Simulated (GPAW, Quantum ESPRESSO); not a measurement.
The Ti L₃ edge of atom 3 in TiTe2 (P-3m1), with 6 Te at 2.77 Å (octahedral, site symmetry -3m), was computed in 2 ways: excited-electron core hole (neutral cell) and no core hole. Program and functional: GPAW, LDA, Gaussian full width 0.9 eV up to 4 eV, rising linearly to 3.5 eV at 25 eV; cells of 3 and 9 atoms (the run without a hole in the smaller).

Each run is counted from its own lowest empty level or Fermi level and scaled to a mean of 1 over its first 20 eV.

| E (eV) | run 1 | run 2 |
| --- | --- | --- |
| -2.0 | 0.00 | 0.00 |
| -1.5 | 0.00 | 0.00 |
| -1.0 | 0.01 | 0.06 |
| -0.5 | 0.21 | 1.16 |
| 0.0 | 1.34 | 4.91 |
| 0.5 | 3.26 | 6.65 |
| 1.0 | 5.73 | 5.49 |
| 1.5 | 5.29 | 4.29 |
| 2.0 | 3.15 | 4.01 |
| 2.5 | 3.42 | 2.76 |
| 3.0 | 3.10 | 1.12 |
| 3.5 | 1.53 | 0.26 |
| 4.0 | 0.32 | 0.07 |
| 4.5 | 0.14 | 0.12 |
| 5.0 | 0.22 | 0.18 |
| 5.5 | 0.28 | 0.29 |
| 6.0 | 0.39 | 0.42 |
| 6.5 | 0.50 | 0.48 |
| 7.0 | 0.59 | 0.56 |
| 7.5 | 0.66 | 0.61 |
| 8.0 | 0.62 | 0.56 |
| 8.5 | 0.50 | 0.46 |
| 9.0 | 0.43 | 0.40 |
| 9.5 | 0.43 | 0.41 |
| 10.0 | 0.44 | 0.43 |
| 10.5 | 0.43 | 0.43 |
| 11.0 | 0.44 | 0.44 |
| 11.5 | 0.46 | 0.45 |
| 12.0 | 0.47 | 0.44 |
| 12.5 | 0.47 | 0.43 |
| 13.0 | 0.47 | 0.43 |
| 13.5 | 0.47 | 0.43 |
| 14.0 | 0.45 | 0.44 |
| 14.5 | 0.42 | 0.43 |
| 15.0 | 0.40 | 0.42 |
| 15.5 | 0.40 | 0.41 |
| 16.0 | 0.41 | 0.40 |
| 16.5 | 0.41 | 0.39 |
| 17.0 | 0.41 | 0.38 |
| 17.5 | 0.40 | 0.37 |
| 18.0 | 0.38 | 0.37 |
| 18.5 | 0.37 | 0.37 |
| 19.0 | 0.36 | 0.37 |
| 19.5 | 0.36 | 0.38 |
| 20.0 | 0.36 | 0.38 |
| 20.5 | 0.37 | 0.38 |
| 21.0 | 0.38 | 0.38 |
| 21.5 | 0.38 | 0.37 |
| 22.0 | 0.38 | 0.36 |
| 22.5 | 0.37 | 0.36 |
| 23.0 | 0.35 | 0.35 |
| 23.5 | 0.34 | 0.34 |
| 24.0 | 0.33 | 0.34 |
| 24.5 | 0.33 | 0.34 |
| 25.0 | 0.33 | 0.35 |
| 25.5 | 0.34 | 0.35 |
| 26.0 | 0.35 | 0.36 |
| 26.5 | 0.37 | 0.37 |
| 27.0 | 0.38 | 0.38 |
| 27.5 | 0.39 | 0.39 |
| 28.0 | 0.39 | 0.39 |
| 28.5 | 0.38 | 0.40 |
| 29.0 | 0.38 | 0.40 |
| 29.5 | 0.38 | 0.40 |
| 30.0 | 0.38 | 0.39 |
| 30.5 | 0.37 | 0.38 |
| 31.0 | 0.37 | 0.38 |
| 31.5 | 0.37 | 0.37 |
| 32.0 | 0.36 | 0.36 |

Which run is which?

Run 1: no core hole (area from −2 to 6 eV 14.1, main maxima 1.2 eV (6.20), 2.6 eV (3.47) and 7.6 eV (0.67)). Run 2: excited-electron core hole (neutral cell) (area from −2 to 6 eV 15.8, main maxima 0.5 eV (6.65) and 7.5 eV (0.61)). With each curve scaled to its own mean, the area from −2 to 6 eV with the hole is 15.8 against 14.1, and the centre of weight from −1 to 20 eV moves by -0.7 eV (first and strongest maxima below 20 eV: 1.2 eV (6.20), 2.6 eV (3.47) and 7.6 eV (0.67) without the hole, 0.5 eV (6.65) and 7.5 eV (0.61) with it); the shape changes all the same, by 54 % r.m.s.

Run times and hardware (GPAW, LDA, TiTe2, cutoff 500 eV), all on 4 MPI ranks of Intel Xeon Platinum 8375C at 2.90GHz (Ice Lake), shared host:

| run | atoms | k-mesh | spectrum's k-mesh | empty bands | core hole | wall time |
| --- | --- | --- | --- | --- | --- | --- |
| SCF | 3 | 8×8×4 | – | – | – | 6.9 s |
| core-level spectrum | 3 | 10×10×5 | 6×6×3 | 56 | – | 14 s |
| core-level spectrum | 9 | 3×3×3 | 3×4×4 | 161 | XCH | 66 s |

[Hosts, paths, dates, database ids (printed as entryN), source tags and the programs' standing remarks are cut or masked in the printed files.]

[Lists of maxima count a maximum above −3 eV only where it reaches 4 % of the highest in the window and stands out from its surroundings by 2 % of it (1.5 % where it reaches 55 %); shoulders and weaker maxima are passed over, and of the rest the first, up to two pre-edge ones and the few strongest are named.]

[This study's Quantum ESPRESSO runs used version 7.5.]
